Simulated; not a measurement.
# Te_O (+1) in a 72-atom cell of BiPO4 (P2_1/m), part 2 of 2

Aim: the structure, spin and electronic states of Te_O in BiPO4 (P2_1/m) with charge +1. The model is a cell of 72 host atoms with 1 O taken out and 1 Te put in.

Plane-wave PAW DFT, PBEsol; relaxation and single points of a defect supercell at fixed charge in a uniform background.

So far: Starting point; Geometry, PBEsol.

### Step 2. Geometry, PBEsol (continued)

Level of this step: plane-wave PAW DFT, PBEsol; relaxation of all atoms of a defect supercell at fixed charge in a uniform background.

Relaxation path:

| step | energy less that of the first step (eV) | largest force component (eV/Å) |
| --- | --- | --- |
| 1 | 0.0000 | 53.0640 |
| 2 | -10.8757 | 10.6054 |
| 3 | -14.6547 | 3.4249 |
| 4 | -16.2150 | 1.5687 |
| 5 | -16.7495 | 1.2833 |
| 6 | -16.8869 | 0.2995 |
| 7 | -16.9368 | 0.3246 |
| 8 | -16.9894 | 0.4144 |
| 9 | -17.0199 | 0.4030 |
| 10 | -16.9869 | 0.5994 |
| 11 | -17.0655 | 0.0955 |
| 12 | -17.0705 | 0.1883 |
| 13 | -17.0747 | 0.1205 |
| 14 | -17.0748 | 0.0633 |
| 15 | -17.0764 | 0.0393 |
| 16 | -17.0777 | 0.0279 |
| 17 | -17.0783 | 0.0492 |
| 18 | -17.0789 | 0.0553 |
| 19 | -17.0792 | 0.0420 |
| 20 | -17.0794 | 0.0299 |
| 21 | -17.0796 | 0.0133 |
| 22 | -17.0796 | 0.0133 |

Relaxation step 10 was tried and not accepted.

The atoms that moved most (Å, from the sites as typed, ahead of the random displacement, the mean shift of all atoms taken out):

| atom | dx | dy | dz | length |
| --- | --- | --- | --- | --- |
| Te71 | 0.303 | 0.811 | -0.099 | 0.871 |
| Bi6 | 0.193 | -0.097 | -0.485 | 0.531 |
| O59 | -0.406 | 0.030 | 0.187 | 0.449 |
| O60 | 0.374 | 0.033 | -0.103 | 0.389 |
| P47 | -0.363 | 0.014 | 0.095 | 0.375 |
| O18 | 0.276 | -0.117 | -0.003 | 0.299 |
| O72 | 0.093 | -0.265 | -0.010 | 0.281 |
| O53 | -0.210 | -0.158 | 0.088 | 0.277 |

The largest force component ends at 0.0133 eV/Å, within the tolerance of 0.02 eV/Å. The energy fell by 17.08 eV, counted from the randomly displaced start.

Neighbours of Te71 at the end:

| atom | distance (Å) |
| --- | --- |
| P47 | 2.364 |
| O60 | 2.706 |
| O66 | 2.720 |
| Bi6 | 2.867 |
| O59 | 2.950 |
| O15 | 2.960 |
| O57 | 2.981 |
| Bi42 | 2.983 |
| O51 | 3.016 |

### Step 3. Single point

Defect states can disperse in a cell of this size, so the energy is taken again at a 2×2×2 shifted mesh, on the relaxed structure. This run also reports how far each state near the gap is spread, and the spin density at the nuclei.

The sampling is now a 2×2×2 shifted mesh.

File qp1_M1.point/input.yaml:

```yaml
crystal:
  checkpoint: "../qp1_M1.relax.run"
  host: checkpoint
total_charge: 1
basis:
  ecutwfc: 420
  xc_grid: 2
hamiltonian:
  xc: pbesol
kpoints:
  mp_grid: { grid: [2, 2, 2], shift: [0.5, 0.5, 0.5] }
magnetization:
  spin_polarized: true
  initial_magnetization: 1
  spin_locking: { lock_magnetization: hard }
scf:
  occupations: { method: fermi_dirac, width: 0.01 }
  max_iter: 60
output:
  forces: true
  eigenvalues: true
  charged_corrections:
    epsilon: [4.41, 4.08, 4.45]
    static_epsilon: [[43.13, 0.0, -29.93], [0.0, 29.24, 0.0], [-29.93, 0.0, 48.65]]
    defect_position: [0.637772, 0.612228, 0.658806]
  eigenstates: { localisation: true }
  populations: true
  efg: {}
checkpoint:
  read: "../qp1_M1.relax.run"
  write: "../qp1_M1.point.run"
  compress: false
  write_wavefunctions: false
  write_every: 100000
```

On the command line:

```
$ dft run input.yaml --threads 4 --pin off --max-ram 7536MiB --backend cpu --events-out ev --progress --plain --runs-dir out
```

Numbers of over 12 decimals in the logs are rounded to 6 here.

What it wrote:

```text
[...]
crystal.checkpoint: the structure is that of <dir>, a `relax` run, at its step 22: its result, under pbesol at a charge of 1 e; 72 atoms read, 0 with a starting moment; crystal.structure_sha256 for this input is
Te, Bi: output.efg is read without spin–orbit coupling, which moves field gradients at and beside such atoms by some per cent and up to a factor of two; PAW files take it under magnetization.noncollinear and magnetization.spin_orbit
[...]
Crystal: 72 atoms, lattice volume = 960.266 Å³
Basis set: ecut = 420 eV, 18785 PW (Γ), exchange–correlation on 160×120×128 points (8 copies of the dense FFT grid, shifted against one another)
Bands: 341, of which v1, the nominal top of the filled ones, is band 269 counted from 1 (268 counted from 0)
Symmetry: 1 space group operations
[...]
k-points: 4 of 8 (time reversal used)
[...]
Starting moments: Σ|m| = 1 μB on 72 of 72 sites; this step starts from the density that it was given
[...]
SCF iter   7: F=-189071.874161 eV  HF=-189071.874161 eV  |F-HF|=1.37e-9  |Δ(HF+E_count)|=   7.71e-9  Δρ=4.94e-7 (↑4.54e-7 ↓4.94e-7)  dr2=7.78e-9  dr2_m=1.16e-10  M=1.000 μB ∫|m|=1.075 μB  ethr=6.10e-12  ⟨swp⟩=3.6  Hψ=6087  notcnv=0
SCF 1 converged in 7 iterations: F = -189071.874161 eV  dr2 = 7.78e-9
[...]
SCF converged after 7 iterations
Stability checked in part: among states of this total moment the steps that led to this state did not find it unstable. No probe was made; neither looks for a lower state of another moment (fixed_total_moment; see scf.lower_state_search)
Magnetization: 1.0000 μB (269.0000 up, 268.0000 down)
Absolute magnetization: 1.0775 μB (∫|ρ↑−ρ↓|, with the PAW one-centre terms)
[...]
Per-site moments (μB) at R_I (Å): [(2.721909711078132e-5, 0.979653), (0.000121484, 0.965768), (0.00064825, 0.973880), [... 69 left out ...]
Free energy (F): -189071.874161 eV
[...]
Internal energy: -189071.874161 eV  (E = F + TS)
E sigma→0 (E₀):  -189071.874161 eV
Fermi energy:    8.157419 (↑ 9.399835, ↓ 8.043963) eV
[...]
--- Forces (eV/Å), atoms counted from 1 ---
  atom   1  Bi     0.00411587    -0.00407130    -0.00433303
  atom   2  Bi    -0.01242481    -0.01320712    -0.01061412
  [... 3 atoms left out ...]
  atom   6  Bi    -0.00368210     0.00093917     0.01087066
  [... 35 atoms left out ...]
  atom  42  Bi    -0.01069867     0.00530847     0.00666266
  [... 4 atoms left out ...]
  atom  47  P     -0.00362306     0.00879657     0.01780371
  atom  48  P     -0.00824001    -0.00656428    -0.00993034
  [... 4 atoms left out ...]
  atom  53  O     -0.00495731    -0.00352882    -0.02078819
  [... 2 atoms left out ...]
  atom  56  O     -0.00761563    -0.00159963    -0.00502496
  atom  57  O      0.00350383    -0.00637046     0.00962600
  [... 1 atom left out ...]
  atom  59  O      0.00316174    -0.00443663    -0.00399954
  atom  60  O      0.00847552     0.01579024     0.00521163
  [... 10 atoms left out ...]
  atom  71  Te     0.00044043    -0.01631374    -0.00654284
  [... 1 atom left out ...]
  max |Σ_I F_I| component: 1.38e-5 eV/Å
--- PAW observables at the nuclei: V_zz in 10²¹ V/m², potentials from the cell's mean, atoms counted from 1 ---
  [... 10 lines on atoms farther from the defect left out ...]
  atom   6  Bi V_zz =   -47.994923   η = 0.1560   by run symmetry: allowed
            electrostatic potential = -17827.354533 V   contact ρ = 17884494.979796 e/Å³   contact ρ_s (e/Å³): all electrons +4.074552, valence +4.068806
  [... 70 lines on atoms farther from the defect left out ...]
  atom  42  Bi V_zz =   -33.928602   η = 0.0157   by run symmetry: allowed
[...]
atom  47  P  V_zz =    -1.576143   η = 0.8530   by run symmetry: allowed
[...]
atom  48  P  V_zz =    +1.039624   η = 0.2957   by run symmetry: allowed
[...]
atom  53  O  V_zz =    +6.800784   η = 0.9489   by run symmetry: allowed
[...]
atom  56  O  V_zz =    +7.822683   η = 0.5919   by run symmetry: allowed
[...]
atom  57  O  V_zz =    +8.041213   η = 0.4421   by run symmetry: allowed
[...]
atom  59  O  V_zz =    +7.677485   η = 0.6302   by run symmetry: allowed
[...]
atom  60  O  V_zz =    +8.842859   η = 0.1245   by run symmetry: allowed
[...]
atom  71  Te V_zz =   -49.068392   η = 0.5080   by run symmetry: allowed
[...]
--- Charged-cell corrections in eV (Makov–Payne, q = +1.000 e, ε = [4.410, 4.080, 4.450] of the electrons, [[43.130, 0.000, -29.930], [0.000, 29.240, 0.000], [-29.930, 0.000, 48.650]] with the ions) ---
[...]
F Makov-Payne    = n/a  (the rows are of the electrons' constant alone; dft place-levels tells what screens the charge)
[...]
--- Band table (eV; the first three rows and the last of 8) ---
[...]
[... further k-points left out ...]
--- Löwdin populations: 72 sites ---
  site symbol       q [e]    m [muB]
     0     Bi     13.4046     0.0001
     1     Bi     13.4111     0.0003
  [... 3 atoms left out ...]
     5     Bi     13.5852     0.0121
  [... 35 atoms left out ...]
    41     Bi     13.5343     0.0213
  [... 4 atoms left out ...]
    46      P      3.2366    -0.0044
    47      P      2.9118    -0.0018
  [... 4 atoms left out ...]
    52      O      6.7657     0.0069
  [... 2 atoms left out ...]
    55      O      6.7681     0.0099
    56      O      6.7962     0.0620
  [... 1 atom left out ...]
    58      O      6.7733     0.0493
    59      O      6.8224    -0.0003
  [... 10 atoms left out ...]
    70     Te     15.5890     0.6386
  [... 1 atom left out ...]
  spilling = 0.011228 (of n_electrons = 537.000000)
```

Wall time 4 min (4 threads of Arm Neoverse V2, shared host); peak memory 5.8 GiB.

Reading the cycles: dr2 is the Hartree energy of the density residual (eV), the measure of convergence; HF is the Harris–Foulkes estimate of the energy, which meets the free energy F at convergence.

Under PBEsol at a 2×2×2 shifted mesh the largest force component on this structure is 0.02 eV/Å.

States next to the filling edge at the first k-point, on the run's own zero (eigenstates.tsv). The participation number counts the atoms that a state is spread over, of 72; bands count from 0.

| spin | band | energy (eV) | occupation | participation | largest share on | share |
| --- | --- | --- | --- | --- | --- | --- |
| down | 262 | 6.664 | 1.00 | 38.9 | O33 | 0.06 |
| down | 263 | 6.708 | 1.00 | 39.1 | O33 | 0.05 |
| down | 264 | 6.729 | 1.00 | 41.3 | O61 | 0.06 |
| down | 265 | 6.885 | 1.00 | 47.9 | O60 | 0.04 |
| down | 266 | 7.219 | 1.00 | 12.1 | Te71 | 0.17 |
| down | 267 | 7.616 | 1.00 | 6.3 | Te71 | 0.37 |
| down | 268 | 8.450 | 0.00 | 3.9 | Te71 | 0.48 |
| down | 269 | 11.135 | 0.00 | 16.8 | Bi6 | 0.18 |
| down | 270 | 11.276 | 0.00 | 33.1 | Bi6 | 0.11 |
| down | 271 | 11.361 | 0.00 | 41.4 | Bi6 | 0.05 |
| down | 272 | 11.469 | 0.00 | 30.0 | Bi37 | 0.10 |
| up | 263 | 6.696 | 1.00 | 38.0 | O27 | 0.05 |
| up | 264 | 6.718 | 1.00 | 40.2 | O61 | 0.06 |
| up | 265 | 6.870 | 1.00 | 46.2 | O60 | 0.05 |
| up | 266 | 7.145 | 1.00 | 13.5 | Te71 | 0.16 |
| up | 267 | 7.488 | 1.00 | 6.7 | Te71 | 0.36 |
| up | 268 | 7.856 | 1.00 | 4.2 | Te71 | 0.46 |
| up | 269 | 11.100 | 0.00 | 15.6 | Bi6 | 0.19 |
| up | 270 | 11.257 | 0.00 | 27.5 | Bi6 | 0.13 |
| up | 271 | 11.345 | 0.00 | 42.0 | Bi5 | 0.05 |
| up | 272 | 11.447 | 0.00 | 29.0 | Bi6 | 0.11 |
| up | 273 | 11.513 | 0.00 | 37.0 | Bi39 | 0.07 |

Under PBEsol at the first k-point of a 2×2×2 shifted mesh, the highest filled state is spin up, spread over 4 of 72 atoms, and the lowest empty one, 0.59 eV above it, is spin down, spread over 4 of 72 atoms.

Valence electrons by atom (Löwdin), nearest atoms first, with the excess over far atoms of the same element, which can also hold differences between inequivalent host sites (the log counts sites from 0):

| atom | distance from the centre (Å) | electrons | excess |
| --- | --- | --- | --- |
| Te71 | 0.87 | 15.589 | - |
| P47 | 1.91 | 3.237 | 0.350 |
| O56 | 2.64 | 6.768 | -0.022 |
| O53 | 2.69 | 6.766 | -0.024 |
| O57 | 2.80 | 6.796 | 0.006 |
| Bi42 | 2.84 | 13.534 | 0.124 |
| O59 | 2.91 | 6.773 | -0.017 |
| Bi6 | 2.93 | 13.585 | 0.175 |

The largest moments in the atoms' spheres: Te71 0.22, O66 0.09, O57 0.05, O59 0.04, O15 0.01, O35 0.01 μB.

Contact couplings A = (2/3) μ0 ge μB gN μN ρs / (2S h), for each element's most abundant magnetic isotope:

| atom | isotope | distance from the centre (Å) | contact spin density (e/Å³) | A (MHz) |
| --- | --- | --- | --- | --- |
| Bi42 | 209Bi | 2.84 | 9.86 | 1067.5 |
| Bi6 | 209Bi | 2.93 | 4.07 | 441.3 |
| Te71 | 125Te | 0.87 | 1.39 | -291.9 |
| Bi40 | 209Bi | 6.00 | 0.770 | 83.4 |
| Bi3 | 209Bi | 5.64 | 0.462 | 50.0 |
| O66 | 17O | 3.52 | 0.503 | -45.2 |
| P47 | 31P | 1.91 | -0.166 | -44.6 |
| Bi38 | 209Bi | 4.30 | 0.268 | 29.1 |
| Bi39 | 209Bi | 4.45 | 0.266 | 28.8 |
| Bi4 | 209Bi | 6.26 | 0.223 | 24.2 |

From the caveats of place-levels on the PBEsol run of this state at a 2×2×2 shifted mesh, each cut to its opening words:

- charge +1 (1 μB): it parts from the run at its places by a charge that spreads by about 1.6 Å along one vector (1.5 Å or more is wide), by its potential at epsilon [4.41, 4.08, [...]

### Step 4. Results

| Item | Value |
| --- | --- |
| charge | +1 |
| total moment | 1.00 μB, locked in the input |
| energy gained in the first finished relaxation of this state as set up | 17.08 eV, from the randomly displaced start |
| largest displacement from the ideal sites | 0.87 Å |
| neighbours of Te71 | P 2.36, O 2.71, O 2.72, Bi 2.87, O 2.95, O 2.96, O 2.98, Bi 2.98, O 3.02 Å |
| correction by place-levels, image charge and alignment (PBEsol) | 0.42 eV |
| move of Te71 off its site | 0.87 Å |
| highest filled state at the first k-point | spin up, spread over 4 of 72 atoms |
| lowest empty state at the first k-point | 0.59 eV above it, spin down, spread over 4 of 72 atoms |
| largest contact hyperfine coupling | 1068 MHz (209Bi, Bi42) |

**Reading.** At charge +1 the cell relaxes by 17.08 eV from its start (a figure that depends in part on that start) in its first finished relaxation; after the last one (PBEsol) atoms stand up to 0.87 Å from the ideal sites; at the first k-point the highest filled state is spread over 4 of 72 atoms and the lowest empty one lies 0.59 eV above it. place-levels (PBEsol) holds charge +1 at 1 μB, and puts (+1/0) at 1.09 eV above the valence top, with a gap of 3.75 eV. The energy fell by 17.080 eV from the randomly displaced start; against the sites as typed, Te71 ends farthest off, by 0.87 Å, once the mean shift is taken out. Te71 ends 0.87 Å from where it was put, so the defect's name tells the start alone. Against a neutral run at the same places, place-levels reads the difference in charge as wide (1.56 Å where it is widest against the cell, wide from 1.48 Å); the carrier so read can be that of either run. Limits: the images are only 8.6 Å apart; PBEsol makes the gap too small and tends to spread out bound carriers; spin–orbit coupling, which can matter with heavy atoms, is left out.

[Logs are printed without paths, hosts, clocks, repeated set-up lines and the standing remarks that a program may print on its own settings, such as how far it seeks lower states.]

[Hosts, paths, dates, database ids (printed as entryN), source tags and the programs' standing remarks are cut or masked in the printed files.]

[A defect's name tells the site on which it was built; relaxed atoms can leave that site.]

[For some hosts the program warned that the k-mesh of the response run may be too coarse for force constants and the static dielectric constant; such warnings are not shown here.]
